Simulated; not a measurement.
# Charge state −2 of N_F in Rb2LiAlF6 (Fm-3m)

One charge state (−2) of a substitutional impurity in Rb2LiAlF6 (Fm-3m), run in a cell of 40 host atoms with 1 F taken out and 1 N put in.

Main program and level: unnamed code; plane-wave PAW DFT, PBEsol; relaxation and single points of a defect supercell at fixed charge in a uniform background.

## Step 1: Starting point

The cell holds 40 atoms: 8 Rb, 4 Li, 4 Al, 23 F and 1 N. Its edges and angles: a = 8.068 Å, b = 8.068 Å, c = 8.068 Å, α = 90.0°, β = 90.0°, γ = 90.0°. It derives from Rb2LiAlF6 (space group Fm-3m). Nearest the centre at fractional (0.772, 0.500, 0.500): N28 at 0.00 Å, Al14 at 1.84 Å, Li12 at 2.20 Å, F33 at 2.60 Å, F38 at 2.60 Å, F22 at 2.60 Å, F30 at 2.60 Å, Rb7 at 2.86 Å. The cell carries charge −2.

The host's dielectric constants go in as inputs: 2.22 for the electrons alone, 10.83 with the ions, computed on the host (DFPT, PBEsol).

The cell's shortest repeat is 8.1 Å.

## Step 2: Relaxation, PBEsol

Random displacements of about 0.05 Å break the site symmetry at the start, so that the relaxation can reach a distorted minimum if there is one. Forces are taken at one point at (¼, ¼, ¼). The cell holds 2 electrons more than the neutral one, with a uniform background that keeps it neutral on the whole.

qm2.relax/input.yaml

```yaml
crystal:
  lattice:
    - [8.06774247, 0.0, 0.0]
    - [0.0, 8.06774247, 0.0]
    - [0.0, 0.0, 8.06774247]
  atoms:
    - { symbol: Rb, position: [0.25, 0.25, 0.75] }
    - { symbol: Rb, position: [0.25, 0.75, 0.25] }
    - { symbol: Rb, position: [0.75, 0.25, 0.25] }
    - { symbol: Rb, position: [0.75, 0.75, 0.75] }
    - { symbol: Rb, position: [0.25, 0.25, 0.25] }
    - { symbol: Rb, position: [0.25, 0.75, 0.75] }
    - { symbol: Rb, position: [0.75, 0.25, 0.75] }
    - { symbol: Rb, position: [0.75, 0.75, 0.25] }
    - { symbol: Li, position: [0.0, 0.0, 0.5] }
    - { symbol: Li, position: [0.0, 0.5, 0.0] }
    - { symbol: Li, position: [0.5, 0.0, 0.0] }
    - { symbol: Li, position: [0.5, 0.5, 0.5] }
    - { symbol: Al, position: [0.0, 0.0, 0.0] }
    - { symbol: Al, position: [0.0, 0.5, 0.5] }
    - { symbol: Al, position: [0.5, 0.0, 0.5] }
    - { symbol: Al, position: [0.5, 0.5, 0.0] }
    - { symbol: F, position: [0.22791825, 0.0, 0.0] }
    - { symbol: F, position: [0.22791825, 0.5, 0.5] }
    - { symbol: F, position: [0.72791825, 0.0, 0.5] }
    - { symbol: F, position: [0.72791825, 0.5, 0.0] }
    - { symbol: F, position: [0.0, 0.0, 0.22791825] }
    - { symbol: F, position: [0.0, 0.5, 0.72791825] }
    - { symbol: F, position: [0.5, 0.0, 0.72791825] }
    - { symbol: F, position: [0.5, 0.5, 0.22791825] }
    - { symbol: F, position: [0.27208175, 0.0, 0.5] }
    - { symbol: F, position: [0.27208175, 0.5, 0.0] }
    - { symbol: F, position: [0.77208175, 0.0, 0.0] }
    - { symbol: "N", position: [0.77208175, 0.5, 0.5] }
    - { symbol: F, position: [0.0, 0.22791825, 0.0] }
    - { symbol: F, position: [0.0, 0.72791825, 0.5] }
    - { symbol: F, position: [0.5, 0.22791825, 0.5] }
    - { symbol: F, position: [0.5, 0.72791825, 0.0] }
    - { symbol: F, position: [0.0, 0.27208175, 0.5] }
    - { symbol: F, position: [0.0, 0.77208175, 0.0] }
    - { symbol: F, position: [0.5, 0.27208175, 0.0] }
    - { symbol: F, position: [0.5, 0.77208175, 0.5] }
    - { symbol: F, position: [0.0, 0.0, 0.77208175] }
    - { symbol: F, position: [0.0, 0.5, 0.27208175] }
    - { symbol: F, position: [0.5, 0.0, 0.27208175] }
    - { symbol: F, position: [0.5, 0.5, 0.77208175] }
  host:
    repeats: [1, 1, 1]
    atoms:
      - { symbol: Rb, position: [0.25, 0.25, 0.75] }
      - { symbol: Rb, position: [0.25, 0.75, 0.25] }
      # ... 38 more atoms of the perfect host
total_charge: -2
basis:
  ecutwfc: 420
  xc_grid: 2
hamiltonian:
  xc: pbesol
  pseudopotentials: { kind: paw, paw: { folder: soft_1 }, xc_functional: pbe }
kpoints:
  mp_grid: { grid: [1, 1, 1], shift: [0.25, 0.25, 0.25] }
scf:
  occupations: { method: fixed }
  max_iter: 80
output:
  forces: true
  charged_corrections:
    epsilon: 2.22
    static_epsilon: 10.83
    defect_position: [0.772082, 0.5, 0.5]
relax:
  f_tol: 0.01
  max_steps: 80
  random_displacement: { amplitude: 0.05, seed: 7215 }
checkpoint:
  write: "../qm2.relax.run"
  compress: false
  write_wavefunctions: true
  write_every: 100000
```

Launch:

```console
dft run input.yaml --threads 4 --pin off --max-ram 15073MiB --backend cpu --events-out ev --progress --plain --runs-dir out
```

Numbers of over 12 decimals in the logs are rounded to 6 here.

The program printed:

```text
[... repeated set-up lines and file paths are left out, and long positions are rounded to six places ...]
Engine: dft, aarch64-unknown-linux-gnu
Pseudopotentials: kind: paw
Pseudopotential: Rb, paw, valence charge 9, recommended cutoff 420 eV (normal), soft_1/Rb.paw
Pseudopotential: Li, paw, valence charge 3, recommended cutoff 420 eV (normal), soft_1/Li.paw
Pseudopotential: Al, paw, valence charge 3, recommended cutoff 420 eV (normal), soft_1/Al.paw
Pseudopotential: F, paw, valence charge 7, recommended cutoff 420 eV (normal), soft_1/F.paw
Pseudopotential: N, paw, valence charge 5, recommended cutoff 420 eV (normal), soft_1/N.paw
Functional definition: PBEsol
  exchange = pbesol_x
  correlation = pbesol_c
Crystal: 40 atoms, lattice volume = 525.117 Å³
Basis set: ecut = 420 eV, 10251 PW (Γ), exchange–correlation on 108×108×108 points (8 copies of the dense FFT grid, shifted against one another)
Bands: 172, of which v1, the nominal top of the filled ones, is band 132 counted from 1 (131 counted from 0)
Symmetry: 1 space group operations
k-points: 1
Non-local potential: Rb, projectors of the file, l = 0: 3, l = 1: 2, l = 2: 2
Non-local potential: Li, projectors of the file, l = 0: 3, l = 1: 2, l = 2: 1
Non-local potential: Al, projectors of the file, l = 0: 2, l = 1: 2, l = 2: 1
Non-local potential: F, projectors of the file, l = 0: 2, l = 1: 2, l = 2: 1
Non-local potential: N, projectors of the file, l = 0: 2, l = 1: 2, l = 2: 1
PAW form: soft (Blöchl's): semilocal exchange-correlation on the pseudo side does not see the compensation charge
PAW frozen core: Rb, regenerated for the run's functional, and the local potential with it (the file was generated under x = pbe(κ = 0.804, μ = 0.219515), c = pbe(β = 0.066725))
PAW frozen core: Al, regenerated for the run's functional, and the local potential with it (the file was generated under x = pbe(κ = 0.804, μ = 0.219515), c = pbe(β = 0.066725))
PAW frozen core: F, regenerated for the run's functional, and the local potential with it (the file was generated under x = pbe(κ = 0.804, μ = 0.219515), c = pbe(β = 0.066725))
PAW frozen core: N, regenerated for the run's functional, and the local potential with it (the file was generated under x = pbe(κ = 0.804, μ = 0.219515), c = pbe(β = 0.066725))
PAW one-centre angular grid: Rb, 110 points (default); XC on 64 Gauss nodes
PAW one-centre angular grid: Li, 110 points (default); XC on 64 Gauss nodes
PAW one-centre angular grid: Al, 110 points (default); XC on 64 Gauss nodes
PAW one-centre angular grid: F, 110 points (default); XC on 64 Gauss nodes
PAW one-centre angular grid: N, 110 points (default); XC on 64 Gauss nodes
Initial density: superposition of atomic densities (chi_scale 0.1, normalization cell, long waves kept (reshape's long-wave potential 0.16 eV rms))
Initial wavefunctions: pseudopotential atomic-orbital guess
Functional: x = pbesol(κ = 0.804, μ = 0.123457), c = pbesol(β = 0.046)
SCF iter   1: F=—  HF=-47515.079765 eV  |F-HF|=—  |Δ(HF+E_count)|=         —  Δρ=1.42e-1  dr2=1.29e2  ethr=3.10e-3  ⟨swp⟩=6.0  Hψ=565  notcnv=0  defer=38
preconditioner: auto → Resta (q_TF=auto, 2.433 Å⁻¹)  ε∞=3.6  [insulator: Δε(μ)=5.515 eV  Ē_g=15.658 eV  n_scr=122 (ndim 8)  ℏωp=25.1 eV  f_vac=0.000  ε∞_Penn≈3.6]
SCF iter   2: F=—  HF=-47479.784076 eV  |F-HF|=—  |Δ(HF+E_count)|=    3.53e1  Δρ=5.05e-2  dr2=1.65e1  ethr=3.10e-3  ⟨swp⟩=4.0  Hψ=373  notcnv=0  defer=35
SCF iter   3: F=—  HF=-47475.401176 eV  |F-HF|=—  |Δ(HF+E_count)|=    4.38e0  Δρ=2.02e-2  dr2=5.55e0  ethr=3.10e-3  ⟨swp⟩=4.0  Hψ=372  notcnv=0  defer=37
SCF iter   4: F=—  HF=-47473.237953 eV  |F-HF|=—  |Δ(HF+E_count)|=    2.16e0  Δρ=7.62e-3  dr2=3.45e-1  ethr=2.10e-3  ⟨swp⟩=4.0  Hψ=286  notcnv=0  defer=38
SCF iter   5: F=—  HF=-47473.340297 eV  |F-HF|=—  |Δ(HF+E_count)|=   1.02e-1  Δρ=1.00e-2  dr2=7.72e-1  ethr=1.31e-4  ⟨swp⟩=3.0  Hψ=272  notcnv=0  defer=38
SCF iter   6: F=—  HF=-47473.207283 eV  |F-HF|=—  |Δ(HF+E_count)|=   1.33e-1  Δρ=1.47e-3  dr2=1.10e-2  ethr=1.31e-4  ⟨swp⟩=2.0  Hψ=252  notcnv=0  defer=38
SCF iter   7: F=—  HF=-47473.206275 eV  |F-HF|=—  |Δ(HF+E_count)|=   1.01e-3  Δρ=6.39e-4  dr2=2.79e-3  ethr=4.15e-6  ⟨swp⟩=3.0  Hψ=242  notcnv=0  defer=38
SCF iter   8: F=—  HF=-47473.206153 eV  |F-HF|=—  |Δ(HF+E_count)|=   1.23e-4  Δρ=4.55e-4  dr2=9.80e-4  ethr=1.06e-6  ⟨swp⟩=3.0  Hψ=255  notcnv=0  defer=38
SCF iter   9: F=—  HF=-47473.205055 eV  |F-HF|=—  |Δ(HF+E_count)|=   1.10e-3  Δρ=1.20e-4  dr2=9.86e-5  ethr=3.71e-7  ⟨swp⟩=2.0  Hψ=272  notcnv=0  defer=38
SCF iter  10: F=—  HF=-47473.205047 eV  |F-HF|=—  |Δ(HF+E_count)|=   7.77e-6  Δρ=3.83e-5  dr2=5.08e-6  ethr=3.73e-8  ⟨swp⟩=2.0  Hψ=268  notcnv=0  defer=38
SCF iter  11: F=-47473.205046 eV  HF=-47473.205047 eV  |F-HF|=2.62e-7  |Δ(HF+E_count)|=   6.60e-7  Δρ=1.32e-5  dr2=5.97e-7  ethr=9.47e-10  ⟨swp⟩=5.0  Hψ=507  notcnv=0
SCF 1 converged in 11 iterations: F = -47473.205046 eV  dr2 = 5.97e-7
  greatest PAW one-centre occupation: 0.999 electrons in one spin orbital (limit 2), on the Li atom at site 11 (counted from 0), in its partial waves of l = 0
relax step   1: F+E_penalty+E_count = -47473.20504628 eV  Δ(F+E_penalty+E_count) = +0.000e0 eV  max|allowed force component| = 4.522e0 eV/Å  Δτ_max = 0.0000 Å  (11 SCF iters, dr2 threshold 2.50e-6 eV, accepted)
[... the SCF cycles and remarks between the steps are left out from here to the last step ...]
relax step   2: F+E_penalty+E_count = -47475.18285130 eV  Δ(F+E_penalty+E_count) = -1.978e0 eV  max|allowed force component| = 2.744e0 eV/Å  Δτ_max = 0.1974 Å  (7 SCF iters, dr2 threshold 1.00e-4 eV, accepted)
relax step   3: F+E_penalty+E_count = -47475.67114076 eV  Δ(F+E_penalty+E_count) = -4.883e-1 eV  max|allowed force component| = 1.055e0 eV/Å  Δτ_max = 0.1594 Å  (6 SCF iters, dr2 threshold 1.00e-4 eV, accepted)
relax step   4: F+E_penalty+E_count = -47475.82024689 eV  Δ(F+E_penalty+E_count) = -1.491e-1 eV  max|allowed force component| = 9.993e-1 eV/Å  Δτ_max = 0.1100 Å  (6 SCF iters, dr2 threshold 1.00e-4 eV, accepted)
relax step   5: F+E_penalty+E_count = -47475.84612581 eV  Δ(F+E_penalty+E_count) = -2.588e-2 eV  max|allowed force component| = 9.256e-1 eV/Å  Δτ_max = 0.1347 Å  (6 SCF iters, dr2 threshold 1.00e-4 eV, accepted)
relax step   6: F+E_penalty+E_count = -47475.89707407 eV  Δ(F+E_penalty+E_count) = -5.095e-2 eV  max|allowed force component| = 3.080e-1 eV/Å  Δτ_max = 0.0864 Å  (6 SCF iters, dr2 threshold 1.00e-4 eV, accepted)
[...]
SCF iter   4: F=—  HF=-47475.902567 eV  |F-HF|=—  |Δ(HF+E_count)|=   1.36e-6  Δρ=1.49e-5  dr2=1.20e-6  ethr=3.71e-9  ⟨swp⟩=2.0  Hψ=233  notcnv=0  defer=37
SCF iter   5: F=—  HF=-47475.902568 eV  |F-HF|=—  |Δ(HF+E_count)|=   2.60e-7  Δρ=6.42e-6  dr2=1.88e-7  ethr=4.56e-10  ⟨swp⟩=2.0  Hψ=268  notcnv=0  defer=37
SCF iter   6: F=-47475.902568 eV  HF=-47475.902568 eV  |F-HF|=4.60e-9  |Δ(HF+E_count)|=   2.44e-8  Δρ=2.85e-6  dr2=3.06e-8  ethr=3.79e-11  ⟨swp⟩=4.0  Hψ=498  notcnv=0
SCF 10 converged in 6 iterations: F = -47475.902568 eV  dr2 = 3.06e-8
relax step  10: F+E_penalty+E_count = -47475.90256760 eV  Δ(F+E_penalty+E_count) = -1.579e-4 eV  max|allowed force component| = 6.474e-3 eV/Å  Δτ_max = 0.0092 Å  (6 SCF iters, accepted)
NSCF: frozen V_eff on 1 k-points
the band table was solved once a step of the walk had ended and its energy, with any forces and stress, was formed, with the checks that follow a solve (864 applications of the Hamiltonian). They found nothing against the state; [...]
SCF converged after 6 iterations
Free energy (F): -47475.902568 eV
Harris-Foulkes:  -47475.902568 eV  (|F-HF|=4.60e-9)
Internal energy: -47475.902568 eV  (E = F + TS)
E sigma→0 (E₀):  -47475.902568 eV
Fermi energy:    7.924335 eV
--- Per-component energies (eV) ---
  E_band       = -1433.407645
  E_kinetic    = 6346.637275
  E_local      = -17677.030832  (includes V_loc(G=0)·N_el)
  E_nonlocal   = 3527.535906
  E_hartree    = 6024.985387
  E_xc         = -3012.628658
  E_vxc        = -3574.013045  (∫ρ·V_xc dr)
  E_paw        = -27189.127127  (= ΣΔE_a)
  E_vpaw       = -2106.523043  (= ΣTr[D̂ρ^β])
  E_aug_tail   = 0.018006  (compensation charges beyond the density's cutoff)
  E_ewald      = -15498.362730
  E_core_change = 2.070206  (= ΣΔE_core)
  E_smearing   = -0.000000  (= −TS)
  E_closure    = 0.000000  (closes the sum)
  E_deformation_potential = -29.315109  (in the stress; not in F)
  Σ components = -47475.902568   (vs F -47475.902568, Δ=0.00e0)
--- Forces (eV/Å), atoms counted from 1 ---
  atom   1  Rb     0.00023862     0.00005614    -0.00125748
  atom   2  Rb    -0.00015536    -0.00076510     0.00180066
  atom   3  Rb    -0.00151124     0.00027197    -0.00050636
  atom   4  Rb    -0.00139808    -0.00018174    -0.00035440
  atom   5  Rb    -0.00001494     0.00064498     0.00129247
  atom   6  Rb    -0.00041335     0.00018149    -0.00209586
  atom   7  Rb    -0.00087430     0.00073543     0.00011522
  atom   8  Rb    -0.00124604    -0.00060472    -0.00045503
  atom   9  Li    -0.00381146     0.00192364    -0.00205124
  atom  10  Li     0.00165905     0.00200206     0.00008888
  atom  11  Li     0.00220050    -0.00250515    -0.00248515
  atom  12  Li    -0.00467752    -0.00035776     0.00152419
  atom  13  Al     0.00514359     0.00160945    -0.00160437
  atom  14  Al     0.00031757     0.00573537     0.00436509
  atom  15  Al    -0.00170347    -0.00211560    -0.00485988
  atom  16  Al    -0.00209006    -0.00123781    -0.00162368
  atom  17  F     -0.00171636    -0.00026908     0.00002443
  atom  18  F      0.00647839    -0.00168587    -0.00206344
  atom  19  F      0.00089043    -0.00025742     0.00043008
  atom  20  F     -0.00043553    -0.00010826     0.00017462
  atom  21  F     -0.00131544    -0.00048474     0.00241155
  atom  22  F      0.00042536    -0.00064748    -0.00382013
  atom  23  F      0.00016741     0.00026708     0.00066503
  atom  24  F      0.00135970    -0.00004071    -0.00390433
  atom  25  F      0.00120667    -0.00008920     0.00189973
  atom  26  F     -0.00152030     0.00066113     0.00109474
  atom  27  F     -0.00306795    -0.00023428     0.00168873
  atom  28  N     -0.00253382    -0.00212760    -0.00202850
  atom  29  F     -0.00022520     0.00090041     0.00022468
  atom  30  F      0.00304675    -0.00491743     0.00057539
  atom  31  F     -0.00019141    -0.00126183     0.00080419
  atom  32  F      0.00008676     0.00238841     0.00033158
  atom  33  F      0.00213565     0.00170543     0.00035740
  atom  34  F     -0.00074942    -0.00148356    -0.00026484
  atom  35  F     -0.00024660     0.00059860     0.00091188
  atom  36  F      0.00122271     0.00295994     0.00158282
  atom  37  F     -0.00074114    -0.00113156    -0.00007549
  atom  38  F      0.00156484    -0.00103949     0.00192824
  atom  39  F      0.00094087     0.00094480     0.00202751
  atom  40  F      0.00173731     0.00004100     0.00305713
  max |Σ_I F_I| component: 1.83e-4 eV/Å
--- Charged-cell corrections in eV (Makov–Payne, q = -2.000 e, ε = 10.830) ---
  F (periodic)     = -47475.902568  (uncorrected; the corrections below are reported, never added to it)
  E_corr1          = +0.935204  (monopole, q²α_M/2εL)
  F Makov-Payne    = -47474.967364  (F + E_corr1; no measured alignment; for a localised charge, not one spread in a band: unchecked)
  no potential alignment in this run, which stands beside a crystal: run the host's input off dft write-host-input, and read the two finished runs by dft place-levels (neither reads a slab, a wire or a sheet, whose cell leaves a vacuum)
--- Band table (eV) ---
  k-point 0: bands = ["-39.4314", "-38.7440", "-38.7390", "-37.2246", [... 164 left out ...] "15.6035", "15.6471", "15.6933", "15.7789"]
--- Relaxed structure (10 steps of the walk, 10 accepted, 0 SCFs on fresh bases) ---
  F+E_penalty+E_count = -47475.90256760 eV   max|allowed force component| = 6.474e-3 eV/Å
  atoms:
    - { symbol: Rb, position: [0.247194, 0.252121, 0.747786] }
    - { symbol: Rb, position: [0.248647, 0.747218, 0.252378] }
    - { symbol: Rb, position: [0.754116, 0.259661, 0.260701] }
    - { symbol: Rb, position: [0.752827, 0.740605, 0.741340] }
    - { symbol: Rb, position: [0.247419, 0.252306, 0.253019] }
    - { symbol: Rb, position: [0.248134, 0.747378, 0.748453] }
    - { symbol: Rb, position: [0.753413, 0.258772, 0.740654] }
    - { symbol: Rb, position: [0.751602, 0.740413, 0.259359] }
    - { symbol: Li, position: [0.013969, -0.000218, 0.499547] }
    - { symbol: Li, position: [0.012880, 0.499353, 0.000276] }
    - { symbol: Li, position: [0.516761, 0.005025, 0.001350] }
    - { symbol: Li, position: [0.541070, 0.498799, 0.502475] }
    - { symbol: Al, position: [-0.002921, -0.000212, 0.000700] }
    - { symbol: Al, position: [-0.018317, 0.501069, 0.500118] }
    - { symbol: Al, position: [0.495649, 0.000189, 0.500440] }
    - { symbol: Al, position: [0.495878, 0.498805, 0.000229] }
    - { symbol: F, position: [0.225764, -2.1624502806552106e-5, 0.000694] }
    - { symbol: F, position: [0.209111, 0.499734, 0.500600] }
    - { symbol: F, position: [0.719801, -0.000200, 0.500249] }
    - { symbol: F, position: [0.720139, 0.498605, 8.222704159975196e-5] }
    - { symbol: F, position: [-0.000262, -0.000503, 0.226500] }
    - { symbol: F, position: [0.018184, 0.500371, 0.754449] }
    - { symbol: F, position: [0.495906, 0.000458, 0.730277] }
    - { symbol: F, position: [0.488119, 0.498411, 0.222995] }
    - { symbol: F, position: [0.268278, -1.884318324221427e-5, 0.500155] }
    - { symbol: F, position: [0.268511, 0.498497, 0.000232] }
    - { symbol: F, position: [0.769276, 0.000219, 0.000709] }
    - { symbol: N, position: [0.765056, 0.500242, 0.500707] }
    - { symbol: F, position: [-0.000311, 0.225648, 0.000591] }
    - { symbol: F, position: [0.018448, 0.753147, 0.500222] }
    - { symbol: F, position: [0.487962, 0.223094, 0.500365] }
    - { symbol: F, position: [0.496067, 0.728197, 0.000236] }
    - { symbol: F, position: [0.017877, 0.245712, 0.500155] }
    - { symbol: F, position: [-0.000439, 0.774041, 0.000801] }
    - { symbol: F, position: [0.496329, 0.268355, 0.000130] }
    - { symbol: F, position: [0.487618, 0.777379, 0.500467] }
    - { symbol: F, position: [-0.000286, -0.000295, 0.774922] }
    - { symbol: F, position: [0.018073, 0.500324, 0.247095] }
    - { symbol: F, position: [0.495975, 0.000372, 0.270279] }
    - { symbol: F, position: [0.487864, 0.498543, 0.777250] }
```

The job ended after 41 s (4 threads of Arm Neoverse V1, shared host; peak memory 0.83 GiB; 2.5 min of CPU time).

Step by step:

```csv
step,energy less that of the first step (eV),largest force component (eV/Å)
1,0.0000,4.5223
2,-1.9778,2.7441
3,-2.4661,1.0552
4,-2.6152,0.9993
5,-2.6411,0.9256
6,-2.6920,0.3080
7,-2.6961,0.0945
8,-2.6972,0.0182
9,-2.6974,0.0089
10,-2.6975,0.0065
```

The atoms that moved most (Å, from the sites as typed, ahead of the random displacement, the mean shift of all atoms taken out):

```csv
atom,dx,dy,dz,length
Li12,0.329,-0.008,0.016,0.330
F22,0.144,0.005,0.210,0.255
F33,0.142,-0.211,-0.003,0.254
F30,0.147,0.205,-0.002,0.252
F38,0.144,0.004,-0.205,0.251
F18,-0.154,0.000,0.001,0.154
Al14,-0.150,0.010,-0.003,0.150
Li11,0.133,0.042,0.007,0.140
```

The relaxed structure:

```xyz
40
Lattice="8.0677 0.0000 0.0000 0.0000 8.0677 0.0000 0.0000 0.0000 8.0677" Properties=species:S:1:pos:R:3 pbc="T T T"
Rb    1.9943    2.0340    6.0329
Rb    2.0060    6.0284    2.0361
Rb    6.0840    2.0949    2.1033
Rb    6.0736    5.9750    5.9809
Rb    1.9961    2.0355    2.0413
Rb    2.0019    6.0297    6.0383
Rb    6.0783    2.0877    5.9754
Rb    6.0637    5.9735    2.0924
Li    0.1127   -0.0018    4.0302
Li    0.1039    4.0286    0.0022
Li    4.1691    0.0405    0.0109
Li    4.3652    4.0242    4.0538
Al   -0.0236   -0.0017    0.0057
Al   -0.1478    4.0425    4.0348
Al    3.9988    0.0015    4.0374
Al    4.0006    4.0242    0.0018
F     1.8214   -0.0002    0.0056
F     1.6871    4.0317    4.0387
F     5.8072   -0.0016    4.0359
F     5.8099    4.0226    0.0007
F    -0.0021   -0.0041    1.8273
F     0.1467    4.0369    6.0867
F     4.0008    0.0037    5.8917
F     3.9380    4.0210    1.7991
F     2.1644   -0.0002    4.0351
F     2.1663    4.0217    0.0019
F     6.2063    0.0018    0.0057
N     6.1723    4.0358    4.0396
F    -0.0025    1.8205    0.0048
F     0.1488    6.0762    4.0357
F     3.9368    1.7999    4.0368
F     4.0021    5.8749    0.0019
F     0.1442    1.9823    4.0351
F    -0.0035    6.2448    0.0065
F     4.0043    2.1650    0.0011
F     3.9340    6.2717    4.0376
F    -0.0023   -0.0024    6.2519
F     0.1458    4.0365    1.9935
F     4.0014    0.0030    2.1805
F     3.9360    4.0221    6.2707
```

The largest force component ends at 0.0065 eV/Å, within the tolerance of 0.01 eV/Å. The energy fell by 2.70 eV, counted from the randomly displaced start.

Neighbours of N28 at the end:

```
atom  distance (Å)
Al14         1.748
Li12         1.807
 Rb3         2.743
 Rb4         2.746
 Rb7         2.748
 Rb8         2.749
 F30         2.888
 F38         2.890
 F22         2.892
 F33         2.894
```

(Continued in part 2 of 2.)

[Logs are printed without paths, hosts, clocks, repeated set-up lines and the standing remarks that a program may print on its own settings, such as how far it seeks lower states.]

[Hosts, paths, dates, database ids (printed as entryN), source tags and the programs' standing remarks are cut or masked in the printed files.]

[A defect's name tells the site on which it was built; relaxed atoms can leave that site.]

[For some hosts the program warned that the k-mesh of the response run may be too coarse for force constants and the static dielectric constant; such warnings are not shown here.]
